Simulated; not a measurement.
**One crystal, many levels of theory: GeSe (Pnma)**

Wanted: a ladder of band gaps for GeSe (Pnma), from density functionals to G0W0.

Calculated with an electronic-structure code; density functionals, hybrids and G0W0, plane waves, PAW.

The database entry behind the starting cell differs from later determinations by our own check (about 0.3 % short), so it need not match the best structure at ambient conditions.

In doubt: masses and optical values from hybrid runs of this build are listed as unsure (step 6), which bears on the screening that GW takes from such a start.

### 1. Set-up

It takes space group Pnma (No. 62, orthorhombic). The conventional cell has a = 10.790 Å, b = 3.820 Å, c = 4.380 Å, α = 90.00°, β = 90.00°, γ = 90.00°. Nearest to Ge lie 3 Se at 2.54 to 2.58 Å. Nearest to Se lie 3 Ge at 2.54 to 2.58 Å. Farther neighbours and most contacts between anions are not listed.

The cell and positions come from the Crystallography Open Database and are kept as given unless a step says otherwise. The default PAW set here is soft_2. Its files were made with PBE.

### 2. LDA on the 2×6×6 mesh

This step: DFT, LDA, plane waves, PAW.

input.yaml

```yaml
crystal:
  lattice:
    - [10.79, 0.0, 0.0]
    - [0.0, 3.82, 0.0]
    - [0.0, 0.0, 4.38]
  atoms:
    - { symbol: Ge, position: [0.121, 0.75, 0.894] }
    - { symbol: Ge, position: [0.621, 0.75, 0.606] }
    - { symbol: Ge, position: [0.379, 0.25, 0.394] }
    - { symbol: Ge, position: [0.879, 0.25, 0.106] }
    - { symbol: Se, position: [0.852, 0.75, 0.497] }
    - { symbol: Se, position: [0.352, 0.75, 0.003] }
    - { symbol: Se, position: [0.648, 0.25, 0.997] }
    - { symbol: Se, position: [0.148, 0.25, 0.503] }
kpoints:
  mp_grid: { grid: [2, 6, 6] }
  band_path:
    path:
      - [0.0, 0.0, 0.0]
      - [0.5, 0.0, 0.0]
      - [0.5, 0.5, 0.0]
      - [0.0, 0.5, 0.0]
      - [0.0, 0.0, 0.5]
      - [0.5, 0.0, 0.5]
      - [0.5, 0.5, 0.5]
      - [0.0, 0.5, 0.5]
      - [0.0, 0.0, 0.3333333333]
    npoints: 1
hamiltonian:
  xc: lda
scf:
  occupations: { method: fixed }
  n_extra_bands: 6
output:
  eigenvalues: true
```

The run is started by

```
$ dft run input.yaml --threads 3 --pin off --max-ram 64512MiB --backend cuda --events-out ev --progress --plain --runs-dir out --devices 1 --max-vram 24GiB  # rebuilt from the run's record
```

Numbers of over 12 decimals in the logs are rounded to 6 here.

Output:

```text
scf.n_extra_bands = 6 over 60 filled bands (N_el = 120.0): the run solves 66 bands
GPUs: using 1 of 1 available (devices: 1).
Engine: dft, x86_64-unknown-linux-gnu
Pseudopotentials: kind: paw
Pseudopotential: Ge, paw, valence charge 14, recommended cutoff 420 eV (normal), Ge.paw
Pseudopotential: Se, paw, valence charge 16, recommended cutoff 420 eV (normal), Se.paw
Functional definition: SPW92
  exchange = slater_x
  correlation = pw_c
device memory: the entry about to start is reckoned to put 4.1 GiB on a device that reports 65.1 GiB free (of which the cap on the GPU budget leaves the run 24.0 GiB)
GPU FFT provider: cuFFT
GPU libraries: cuBLAS 13.8.1, cuFFT 12.4.0, cuSOLVER 12.3.2
Crystal: 8 atoms, lattice volume = 180.534 Å³
Basis set: ecut = 420 eV, 3547 PW (Γ)
Bands: 66, of which v1, the nominal top of the filled ones, is band 60 counted from 1 (59 counted from 0)
Symmetry: 8 space group operations
Space group: Pnma (ITA 62), of the structure as read, at distance tolerance 5.7e-5 Å
k-points: 32 of 72
Non-local potential: Ge, projectors of the file, l = 0: 2, l = 1: 2, l = 2: 3, l = 3: 1
Non-local potential: Se, projectors of the file, l = 0: 2, l = 1: 2, l = 2: 3, l = 3: 1
PAW form: soft (Blöchl's): semilocal exchange-correlation on the pseudo side does not see the compensation charge
PAW frozen core: Ge, regenerated for the run's functional, and the local potential with it (the file was generated under x = pbe(κ = 0.804, μ = 0.219515), c = pbe(β = 0.066725))
PAW frozen core: Se, regenerated for the run's functional, and the local potential with it (the file was generated under x = pbe(κ = 0.804, μ = 0.219515), c = pbe(β = 0.066725))
PAW one-centre angular grid: Ge, 590 points (default); XC on 64 Gauss nodes
PAW one-centre angular grid: Se, 590 points (default); XC on 64 Gauss nodes
Initial density: superposition of atomic densities (neutral atoms: chi_scale 0, normalization atom), corrected by the library's trained network
Initial wavefunctions: pseudopotential atomic-orbital guess
GPU buffer pool allocated for 60750 grid points (all kernels)
GPU transforms: local potential and band sums: pruned to the plane-wave sphere, on 75×25×30
Functional: x = slater, c = lda
SCF iter   1: F=—  HF=-38397.605838 eV  |F-HF|=—  |Δ(HF+E_count)|=         —  Δρ=4.49e-3  dr2=2.07e-2  ethr=1.77e-3  ⟨swp⟩=4.9  Hψ=6857  notcnv=0  defer=112
preconditioner: auto → Resta (q_TF=auto, 2.549 Å⁻¹)  ε∞=3.0  [insulator: Δε(μ)=0.566 eV  Ē_g=17.642 eV  n_scr=56 (ndim 8)  ℏωp=24.7 eV  f_vac=0.000  ε∞_Penn≈3.0]
SCF iter   2: F=—  HF=-38397.596881 eV  |F-HF|=—  |Δ(HF+E_count)|=   8.96e-3  Δρ=2.35e-3  dr2=5.38e-3  ethr=1.73e-5  ⟨swp⟩=2.0  Hψ=3912  notcnv=0  defer=120
SCF iter   3: F=—  HF=-38397.595470 eV  |F-HF|=—  |Δ(HF+E_count)|=   1.41e-3  Δρ=5.28e-4  dr2=2.57e-4  ethr=4.48e-6  ⟨swp⟩=2.0  Hψ=2632  notcnv=0  defer=120
SCF iter   4: F=—  HF=-38397.595437 eV  |F-HF|=—  |Δ(HF+E_count)|=   3.26e-5  Δρ=1.05e-4  dr2=1.75e-5  ethr=2.14e-7  ⟨swp⟩=2.0  Hψ=2969  notcnv=0  defer=68
SCF iter   5: F=—  HF=-38397.595358 eV  |F-HF|=—  |Δ(HF+E_count)|=   7.90e-5  Δρ=4.03e-5  dr2=2.30e-6  ethr=1.46e-8  ⟨swp⟩=2.5  Hψ=3837  notcnv=0  defer=64
SCF iter   6: F=—  HF=-38397.595358 eV  |F-HF|=—  |Δ(HF+E_count)|=   4.41e-7  Δρ=9.10e-6  dr2=1.42e-7  ethr=1.92e-9  ⟨swp⟩=2.0  Hψ=3968  notcnv=0  defer=64
SCF iter   7: F=-38397.595358 eV  HF=-38397.595358 eV  |F-HF|=1.14e-9  |Δ(HF+E_count)|=   3.80e-9  Δρ=2.13e-6  dr2=9.26e-9  ethr=8.33e-11  ⟨swp⟩=7.9  Hψ=7031  notcnv=0
SCF 1 converged in 7 iterations: F = -38397.595358 eV  dr2 = 9.26e-9
[...]
device memory: the entry about to start is reckoned to put 3.0 GiB on a device that reports 65.0 GiB free (of which the cap on the GPU budget leaves the run 24.0 GiB)
NSCF: frozen V_eff on 9 k-points
SCF converged after 7 iterations
Free energy (F): -38397.595358 eV
Harris-Foulkes:  -38397.595358 eV  (|F-HF|=1.14e-9)
Internal energy: -38397.595358 eV  (E = F + TS)
E sigma→0 (E₀):  -38397.595358 eV
Fermi energy:    8.568299 eV
--- Per-component energies (eV) ---
  E_band       = -2098.702108
  E_kinetic    = 917.607139
  E_local      = -18692.423273  (includes V_loc(G=0)·N_el)
  E_nonlocal   = -687.083888
  E_hartree    = 8697.873965
  E_xc         = -715.233218
  E_vxc        = -653.849081  (∫ρ·V_xc dr)
  E_paw        = -15053.927204  (= ΣΔE_a)
  E_vpaw       = -378.703868  (= ΣTr[D̂ρ^β])
  E_aug_tail   = -0.001330  (compensation charges beyond the density's cutoff)
  E_ewald      = -12880.910302
  E_core_change = 16.502754  (= ΣΔE_core)
  E_smearing   = -0.000000  (= −TS)
  E_closure    = 0.000000  (closes the sum)
  Σ components = -38397.595358   (vs F -38397.595358, Δ=0.00e0)
--- Band table (eV; the first three rows and the last of 32) ---
  k-point 0: bands = [... 56 lower, 7.2646, 7.4542, 7.7458, 8.4659, 9.1473, 11.1818, 11.2526, 11.2597, ... 2 higher]
  k-point 1: bands = [... 56 lower, 7.2595, 7.2699, 7.9072, 8.3826, 9.2890, 10.5865, 11.1510, 11.2744, ... 2 higher]
  k-point 2: bands = [... 56 lower, 7.1143, 8.0141, 8.0469, 8.5683, 9.5854, 9.9109, 10.1071, 10.6108, ... 2 higher]
  k-point 31: bands = [... 56 lower, 7.0736, 7.0736, 7.0736, 7.0736, 11.0714, 11.0714, 11.0714, 11.0714, ... 2 higher]
```

It took 14 s on 1 × NVIDIA H100 80GB HBM3 (shared by 3 runs) with 3 threads of AMD EPYC 7R13 (Zen 3), shared host; peak memory 1 GiB; 13 s of CPU time.

This step gave:

| Property | Result |
| --- | --- |
| gap | 0.5790 eV |
| valence top at | k = (0.000, 0.000, 0.333) |
| conduction bottom at | Γ |
| least direct gap | 0.6814 eV |

Over mesh and listed points the gap is 0.579 eV, from k = (0.000, 0.000, 0.333) to k = Γ. The least direct gap found is 0.681 eV, at k = Γ.

### 3. PBEsol on the 2×6×6 mesh

This step: DFT, PBEsol, plane waves, PAW.

input.yaml: that of step 2 with these lines changed.

```diff
@@ -29,3 +29,3 @@
 hamiltonian:
-  xc: lda
+  xc: pbesol
 scf:
```

Output:

```text
[...]
GPUs: using 1 of 1 available (devices: 1).
[...]
GPU FFT provider: cuFFT
GPU libraries: cuBLAS 13.8.1, cuFFT 12.4.0, cuSOLVER 12.3.2
Crystal: 8 atoms, lattice volume = 180.534 Å³
Basis set: ecut = 420 eV, 3547 PW (Γ)
Bands: 66, of which v1, the nominal top of the filled ones, is band 60 counted from 1 (59 counted from 0)
Symmetry: 8 space group operations
[...]
k-points: 32 of 72
[...]
GPU buffer pool allocated for 60750 grid points (all kernels)
[...]
SCF iter   1: F=—  HF=-38712.626187 eV  |F-HF|=—  |Δ(HF+E_count)|=         —  Δρ=2.48e-3  dr2=1.68e-2  ethr=1.77e-3  ⟨swp⟩=4.9  Hψ=6860  notcnv=0  defer=111
[...]
SCF iter   7: F=-38712.619571 eV  HF=-38712.619571 eV  |F-HF|=5.57e-9  |Δ(HF+E_count)|=   9.74e-9  Δρ=1.83e-6  dr2=6.44e-9  ethr=8.33e-11  ⟨swp⟩=3.0  Hψ=5347  notcnv=0
SCF 1 converged in 7 iterations: F = -38712.619571 eV  dr2 = 6.44e-9
[...]
NSCF: frozen V_eff on 9 k-points
SCF converged after 7 iterations
Free energy (F): -38712.619571 eV
[...]
Internal energy: -38712.619571 eV  (E = F + TS)
E sigma→0 (E₀):  -38712.619571 eV
Fermi energy:    8.767167 eV
[...]
--- Band table (eV; the first three rows and the last of 32) ---
  k-point 0: bands = [... 56 lower, 7.4341, 7.6482, 7.9283, 8.6659, 9.3454, 11.3418, 11.4226, 11.4746, ... 2 higher]
  k-point 1: bands = [... 56 lower, 7.4276, 7.4503, 8.1135, 8.5800, 9.4888, 10.7972, 11.3511, 11.4552, ... 2 higher]
  k-point 2: bands = [... 56 lower, 7.2792, 8.2133, 8.2556, 8.7672, 9.8007, 10.1150, 10.3126, 10.8093, ... 2 higher]
  k-point 31: bands = [... 56 lower, 7.2566, 7.2566, 7.2566, 7.2566, 11.2574, 11.2574, 11.2574, 11.2574, ... 2 higher]
```

Elapsed: 12 s, on 1 × NVIDIA H100 80GB HBM3 (shared by 3 runs) with 3 threads; peak memory 1.1 GiB.

Numbers from this step:

```
gap                  : 0.5782 eV
valence top at       : k = (0.000, 0.000, 0.333)
conduction bottom at : Γ
least direct gap     : 0.6796 eV
```

Over mesh and listed points the gap is 0.578 eV, from k = (0.000, 0.000, 0.333) to k = Γ. The least direct gap found is 0.680 eV, at k = Γ. PBEsol against LDA: 0.578 − 0.579 = −0.001 eV, with the same mesh, files and cutoff, and both edges at the same k points.

### 4. PBE0 on the 2×4×4 mesh

PBE0 mixes in a quarter of exact exchange at all distances.

This step: DFT, PBE0, plane waves, PAW.

input.yaml: that of step 3 with these lines changed.

```diff
@@ -15,3 +15,3 @@
 kpoints:
-  mp_grid: { grid: [2, 6, 6] }
+  mp_grid: { grid: [2, 4, 4] }
   band_path:
@@ -29,3 +29,3 @@
 hamiltonian:
-  xc: pbesol
+  xc: pbe0
 scf:
```

Output:

```text
[...]
GPUs: using 1 of 1 available (devices: 1).
[...]
davidson cushion auto → on  (no smearing: the cushion is to keep the highest requested band from converging to the state above it; pin scf.eigensolver.cushion to override)
[...]
GPU FFT provider: cuFFT
GPU libraries: cuBLAS 13.8.1, cuFFT 12.4.0, cuSOLVER 12.3.2
Crystal: 8 atoms, lattice volume = 180.534 Å³
Basis set: ecut = 420 eV, 3547 PW (Γ)
[...]
Fermi energy:    8.123394 eV
[...]
--- Band table (eV; the first three rows and the last of 18) ---
  k-point 0: bands = [... 56 lower, 6.6728, 6.9762, 7.2450, 8.1234, 10.0207, 12.1395, 12.2777, 12.3902, ... 2 higher]
  k-point 1: bands = [... 56 lower, 6.6199, 7.1425, 7.8582, 8.0343, 10.4704, 10.9661, 11.5691, 11.9448, ... 2 higher]
  k-point 2: bands = [... 56 lower, 7.2564, 7.2564, 7.9176, 7.9176, 10.7304, 10.7304, 11.5682, 11.5682, ... 2 higher]
  k-point 17: bands = [... 56 lower, 6.4953, 6.4953, 6.4953, 6.4953, 12.0757, 12.0757, 12.0757, 12.0757, ... 2 higher]
[key lines of the parts left out:]
Free energy (F): -39066.682358 eV
```

It took 50 s on 1 × NVIDIA H100 80GB HBM3 (shared by 3 runs) with 3 threads; peak memory 1.6 GiB; 78 s of CPU time.

Numbers from this step:

```
gap                     : 1.712 eV
valence top at          : k = (0.000, 0.000, 0.333)
conduction bottom at    : Γ
least direct gap        : 1.897 eV
exact-exchange fraction : 0.25
```

Over mesh and listed points the gap is 1.712 eV, from k = (0.000, 0.000, 0.333) to k = Γ. The least direct gap found is 1.897 eV, at k = Γ. On the 2×4×4 mesh alone the same run gives 1.897 eV, so that mesh misses an edge of PBE0: 1.897 − 1.712 = +0.185 eV. PBE0 against PBEsol: 1.712 − 0.578 = +1.134 eV. The runs also differ in mesh (2×6×6 and 2×4×4), so how much of this comes from the functional alone is not known.

### 5. G0W0@PBE, 2×4×4 mesh, 1159 empty bands, screening to 200 eV

G0W0 replaces the xc potential by a self-energy built once from the orbitals of the start. Levels are corrected in the window of bands that the input names, at points of the mesh.

This step: G0W0 on PBE, plane waves, PAW.

input.yaml: that of step 4 with these lines changed.

```diff
@@ -16,20 +16,11 @@
   mp_grid: { grid: [2, 4, 4] }
-  band_path:
-    path:
-      - [0.0, 0.0, 0.0]
-      - [0.5, 0.0, 0.0]
-      - [0.5, 0.5, 0.0]
-      - [0.0, 0.5, 0.0]
-      - [0.0, 0.0, 0.5]
-      - [0.5, 0.0, 0.5]
-      - [0.5, 0.5, 0.5]
-      - [0.0, 0.5, 0.5]
-      - [0.0, 0.0, 0.3333333333]
-    npoints: 1
 hamiltonian:
-  xc: pbe0
+  xc: pbe
 scf:
   occupations: { method: fixed }
-  n_extra_bands: 6
-output:
-  eigenvalues: true
+gw:
+  n_empty_bands: 1159
+  ecut_chi: 200.0
+  qp_bands: [v2, c2]
+  qp_kpoints: band_edges
+  screening: { model: contour_deformation }
```

Output:

```text
GPUs: using 1 of 1 available (devices: 1).
[...]
GPU FFT provider: cuFFT
GPU libraries: cuBLAS 13.8.1, cuFFT 12.4.0, cuSOLVER 12.3.2
Crystal: 8 atoms, lattice volume = 180.534 Å³
Basis set: ecut = 420 eV, 3547 PW (Γ)
Bands: 72, of which v1, the nominal top of the filled ones, is band 60 counted from 1 (59 counted from 0)
Symmetry: 8 space group operations
[...]
k-points: 18 of 32
[...]
1    62     10.4118    -9.4416    -3.8054   -13.1510  0.7701    10.3159    10.3158  root
[...]
15    59      7.2763   -15.5597     1.2035   -13.7629  0.7418     6.6737     6.6830  root
    15    60      7.2763   -15.5597     1.2035   -13.7629  0.7418     6.6737     6.6830  root
    15    61     10.3731    -9.3487    -3.7696   -12.9991  0.7678    10.2541    10.2538  root
    15    62     10.3731    -9.3487    -3.7696   -12.9991  0.7678    10.2541    10.2538  root
[key lines of the parts left out:]
SCF converged after 6 iterations
Free energy (F): -39057.959961 eV
Fermi energy:    8.793721 eV
```

The job ended after 63 s (1 × NVIDIA H100 80GB HBM3 (shared by 3 runs) with 3 threads; peak memory 6.5 GiB; 2.1 min of CPU time).

Numbers from this step:

| Property | Result |
| --- | --- |
| bands summed | 1219 |
| RPA ε∞ on this mesh (eigenvalues) | 13.16, 14.09, 21.59 |
| plane waves in the screening matrix | 1167 |
| G0W0 gap over the corrected points | 1.172 eV |
| k of the valence top | 0, 0, 0 |
| k of the conduction bottom | 0, 0, 0 |
| starting gap on the mesh | 0.7349 eV |
| Z at the valence top | 0.7540 |
| Z at the conduction bottom | 0.7722 |
| least direct G0W0 gap over the corrected points | 1.172 eV |

Over 11 of 18 irreducible mesh points the G0W0 gap is 1.172 eV, direct, at k = Γ. The PBE gap of this run on the mesh is 0.735 eV. The two states that bound the G0W0 gap lie that far apart at the start, so the correction of the gap is 1.172 − 0.735 = +0.437 eV.

### 6. G0W0@HSE06, 2×4×4 mesh, 1159 empty bands, screening to 200 eV

This step: G0W0 on HSE06, plane waves, PAW.

input.yaml: that of step 5 with these lines changed.

```diff
@@ -17,3 +17,3 @@
 hamiltonian:
-  xc: pbe
+  xc: hse06
 scf:
```

Output:

```text
GPUs: using 1 of 1 available (devices: 1).
[...]
GPU FFT provider: cuFFT
GPU libraries: cuBLAS 13.8.1, cuFFT 12.4.0, cuSOLVER 12.3.2
Crystal: 8 atoms, lattice volume = 180.534 Å³
Basis set: ecut = 420 eV, 3547 PW (Γ)
Bands: 72, of which v1, the nominal top of the filled ones, is band 60 counted from 1 (59 counted from 0)
Symmetry: 8 space group operations
[...]
k-points: 18 of 32
[...]
1    61     10.1461    -8.3999    -3.6859   -11.8864  0.7938     9.9472     9.9468  root
     1    62     10.6622    -9.1153    -3.8160   -12.7328  0.7935    10.4642    10.4637  root
[...]
15    59      6.8213   -15.5296     1.1096   -14.1229  0.7693     6.5230     6.5243  root
    15    60      6.8213   -15.5296     1.1096   -14.1229  0.7693     6.5230     6.5243  root
    15    61     10.5956    -8.9540    -3.7388   -12.4853  0.7915    10.3886    10.3881  root
    15    62     10.5956    -8.9540    -3.7388   -12.4853  0.7915    10.3886    10.3881  root
[key lines of the parts left out:]
Free energy (F): -39066.972655 eV
Fermi energy:    8.459093 eV
```

Run time: 5.3 min. Hardware: 1 × NVIDIA H100 80GB HBM3 (shared by 3 runs) with 3 threads; peak memory 6.6 GiB; 7.6 min of CPU time.

Numbers from this step:

```
bands summed                                    : 1219
RPA ε∞ on this mesh (eigenvalues)               : 10.47, 11.06, 14.14
plane waves in the screening matrix             : 1167
G0W0 gap over the corrected points              : 1.373 eV
k of the valence top                            : 0, 0, 0
k of the conduction bottom                      : 0, 0, 0
starting gap on the mesh                        : 1.244 eV
Z at the valence top                            : 0.7793
Z at the conduction bottom                      : 0.7955
least direct G0W0 gap over the corrected points : 1.373 eV
```

Over 10 of 18 irreducible mesh points the G0W0 gap is 1.373 eV, direct, at k = Γ. The HSE06 gap of this run on the mesh is 1.244 eV. The two states that bound the G0W0 gap lie that far apart at the start, so the correction of the gap is 1.373 − 1.244 = +0.129 eV. G0W0@HSE06 against G0W0@PBE with 1219 bands: 1.373 − 1.172 = +0.201 eV, with the same mesh, files and cutoffs, and both edges at the same k points.

[end of part 1 of 2]

[Paths, hosts, dates, memory and timing lines, banners, echoed tables and standing remarks are left out of the program output.]

[Logs are printed without paths, hosts, clocks, repeated set-up lines and the standing remarks that a program may print on its own settings, such as how far it seeks lower states.]

[Runs of the session that timed out or met a known fault of the program may be left out.]

[Cells called generated may have been cut or substituted from an entry of the Crystallography Open Database or the Materials Project.]

[Hosts, paths, dates, database ids (printed as entryN), source tags and the programs' standing remarks are cut or masked in the printed files.]

[Where an RPA ε∞ is given, it is that of the G0W0 mesh and is not shown converged in it. Names of k-points follow the symmetry that the program found, which can be lower than the space group named. Band edges on a path are those of the sampled points; other points can move an edge, and change direct to indirect where valleys lie close.]

[Hybrid gaps are those of their k-mesh and are not shown converged in it.]
